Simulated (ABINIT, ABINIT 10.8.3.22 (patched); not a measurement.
## RbCl (Pm-3m): RPA correlation energy against the basis

Wanted: RPA correlation energy of RbCl (Pm-3m), with cost.

Main program and level: ABINIT 10.8.3.22 (patched build); LDA and many-body steps on it, plane waves.

This is a report of a sequence of runs, with most program output left out.

## Step 1: Set-up

The structure is cubic, space group Pm-3m (No. 221). Conventional cell: a = 3.936 Å, b = 3.936 Å, c = 3.936 Å, α = 90.00°, β = 90.00°, γ = 90.00°. Nearest to Rb lie 8 Cl at 3.41 Å. Cl has 8 Rb at 3.41 Å nearest. Farther neighbours and most contacts between anions are not listed.

The cell and positions are those that the Materials Project relaxed with its own functionals (PBE, PBE+U or r2SCAN), kept fixed. This is not the form that RbCl usually takes at ambient conditions.

## Step 2: Empty states on the mesh, 2×2×2 mesh, 208 bands

This step: ABINIT 10.8.3.22 (patched build); DFT, LDA, plane waves, norm-conserving pseudopotentials.

The sums over transitions need many empty states on a uniform mesh; this step solves for them.

run.abi reads:

```
acell 3*1.0 Angstrom
rprim 
  3.935970510000 0.000000000000 0.000000000000
  0.000000000000 3.935970510000 0.000000000000
  0.000000000000 0.000000000000 3.935970510000
ntypat 2
znucl 37 17
natom 2
typat 1 2
xred 
  0.000000000000 0.000000000000 0.000000000000
  0.500000000000 0.500000000000 0.500000000000
pp_dirpath "pseudos"
pseudos "Rb.upf, Cl.upf"
ecut 24
ngkpt 2 2 2
nshiftk 1
shiftk 0 0 0
kptopt 1
chksymbreak 0
iscf -2
irdden 1
istwfk *1
nband 208
nbdbuf 18
tolwfr 1e-09
nstep 60
prtvol 0
indata_prefix "in"
outdata_prefix "out"
tmpdata_prefix "tmp"
```

The run is started by

```
abinit run.abi > log
```

The job ended after 70 s (1 MPI rank of Arm Neoverse V1, shared host; peak memory 0.1 GiB).

This step gave:

- gap: 4.523 eV
- k of the valence top: 0.5, 0.5, 0
- k of the conduction bottom: 0, 0, 0
- least direct gap: 4.620 eV
- k points computed: 4
- lowest point of the top converged band, above the valence top: 112.5577 eV

On this mesh the gap is 4.523 eV.

The density comes from a self-consistent run that is not shown.

## Step 3: RPA energy: 2×2×2 mesh, 37 bands, screening to 43.5 eV

The RPA dielectric matrix is built and inverted for each q.

This step: RPA screening on LDA, plane waves, norm-conserving pseudopotentials.

run.abi: that of step 2 with these lines changed.

```diff
@@ -20,10 +20,15 @@
 chksymbreak 0
-iscf -2
-irdden 1
 istwfk *1
-nband 208
-nbdbuf 18
-tolwfr 1e-09
-nstep 60
-prtvol 0
+occopt 1
+irdwfk 1
+optdriver 3
+nband 37
+ecuteps 1.6
+inclvkb 2
+awtr 1
+symchi 1
+gwcalctyp 1
+nfreqre 0
+nfreqim 8
+gwrpacorr 1
 indata_prefix "in"
```

The run is started by

```
abinit run.abi > log
```

Elapsed: 3.3 s, on 1 MPI rank; peak memory 0.1 GiB.

This step gave:

* ε∞ with local fields, on this mesh, along the program's q direction: 3.112
* the same without local fields: 3.578
* plasma frequency: 19.02 eV
* plane waves in the screening matrix: 33
* RPA correlation energy: -7.290 eV

Local fields lower ε∞ by 13 %. On a Γ-centred mesh this coarse the value itself is usually too large, while a short band sum pulls it down.

## Step 4: RPA energy: 2×2×2 mesh, 72 bands, screening to 70.7 eV

run.abi: that of step 3 with these lines changed.

```diff
@@ -24,4 +24,4 @@
 optdriver 3
-nband 37
-ecuteps 1.6
+nband 72
+ecuteps 2.6
 inclvkb 2
```

The run is started by

```
abinit run.abi > log
```

Wall time 5.6 s (1 MPI rank); peak memory 0.13 GiB.

Numbers from this step:

```
ε∞ with local fields, on this mesh, along the program's q direction : 3.099
the same without local fields                                       : 3.583
plasma frequency                                                    : 19.02 eV
plane waves in the screening matrix                                 : 81
RPA correlation energy                                              : -12.38 eV
```

## Step 5: RPA energy: 2×2×2 mesh, 126 bands, screening to 108.8 eV

run.abi: that of step 4 with these lines changed.

```diff
@@ -24,4 +24,4 @@
 optdriver 3
-nband 72
-ecuteps 2.6
+nband 126
+ecuteps 4
 inclvkb 2
```

The run is started by

```
abinit run.abi > log
```

Run time: 13 s. Hardware: 1 MPI rank; peak memory 0.19 GiB.

This step gave:

```yaml
eps_infinity_with_local_fields_on_this_mesh_along_the_program_s_q_direction: 3.094
the_same_without_local_fields: 3.584
plasma_frequency: 19.02 eV
plane_waves_in_the_screening_matrix: 171
rpa_correlation_energy: -16.24 eV
```

## Step 6: RPA energy: 2×2×2 mesh, 190 bands, screening to 144.2 eV

run.abi: that of step 5 with these lines changed.

```diff
@@ -24,4 +24,4 @@
 optdriver 3
-nband 126
-ecuteps 4
+nband 190
+ecuteps 5.3
 inclvkb 2
```

The run is started by

```
abinit run.abi > log
```

The job ended after 30 s (1 MPI rank; peak memory 0.26 GiB).

Numbers from this step:

- ε∞ with local fields, on this mesh, along the program's q direction: 3.092
- the same without local fields: 3.585
- plasma frequency: 19.02 eV
- plane waves in the screening matrix: 251
- RPA correlation energy: -18.28 eV

## Step 7: RPA energy: 2×2×2 mesh, 72 bands, screening to 136.1 eV, 2 frequencies

run.abi: that of step 6 with these lines changed.

```diff
@@ -24,4 +24,4 @@
 optdriver 3
-nband 190
-ecuteps 5.3
+nband 72
+ecuteps 5
 inclvkb 2
@@ -31,3 +31,3 @@
 nfreqre 0
-nfreqim 8
+nfreqim 2
 gwrpacorr 1
```

The run is started by

```
abinit run.abi > log
```

Run time: 7.2 s. Hardware: 1 MPI rank; peak memory 0.14 GiB.

This step gave:

```
ε∞ with local fields, on this mesh, along the program's q direction : 3.091
the same without local fields                                       : 3.583
plasma frequency                                                    : 19.02 eV
plane waves in the screening matrix                                 : 251
RPA correlation energy                                              : -14.72 eV
```

## Step 8: The rungs together

Times are wall times on 1 MPI rank of Arm Neoverse V1, shared host, good to a factor of about two.

| bands | cutoff (eV) | plane waves | frequencies | E_c (eV/atom) | time |
| --- | --- | --- | --- | --- | --- |
| 37 | 43.5 | 33 | 8 | -3.645 | 3.3 s |
| 72 | 70.7 | 81 | 8 | -6.189 | 5.6 s |
| 126 | 108.8 | 171 | 8 | -8.121 | 13 s |
| 190 | 144.2 | 251 | 8 | -9.139 | 30 s |
| 72 | 136.1 | 251 | 2 | -7.358 | 7.2 s |

## Step 9: Summary of results

```json
{
  "2×2×2 mesh, 37 bands, screening to 43.5 eV": "-3.645 eV/atom",
  "2×2×2 mesh, 72 bands, screening to 70.7 eV": "-6.189 eV/atom",
  "2×2×2 mesh, 126 bands, screening to 108.8 eV": "-8.121 eV/atom",
  "2×2×2 mesh, 190 bands, screening to 144.2 eV": "-9.139 eV/atom",
  "limit by the two highest rungs": "-11.07 eV/atom"
}
```

What this shows: Rows off the diagonal of bands and cutoff are checks and stay out of the ladder. The energy is still falling: −1.018 eV/atom over the last rung. A line in cutoff^(−3/2) puts the limit near -11.07 eV/atom, 21 % beyond the top rung; the pair below gives -10.25, so the estimate is rough. The value holds the valence electrons of these pseudopotentials alone, on one mesh; differences between structures converge far faster than the total.

[Paths, hosts, dates, memory and timing lines, banners, echoed tables and standing remarks are left out of the program output.]

[Logs are printed without paths, hosts, clocks, repeated set-up lines and the standing remarks that a program may print on its own settings, such as how far it seeks lower states.]

[Runs of the session that timed out or met a known fault of the program may be left out.]

[Hosts, paths, dates, database ids (printed as entryN), source tags and the programs' standing remarks are cut or masked in the printed files.]

[G0W0 gaps are taken among the corrected bands and points alone; a level outside them can change the order at an edge.]

[Where the unnamed code stands beside ABINIT at settings called matched, ABINIT's density can come from a denser mesh and the files from another edition; pairs whose starting gaps differed by over 0.03 eV were left out, so agreement reads better than it is.]
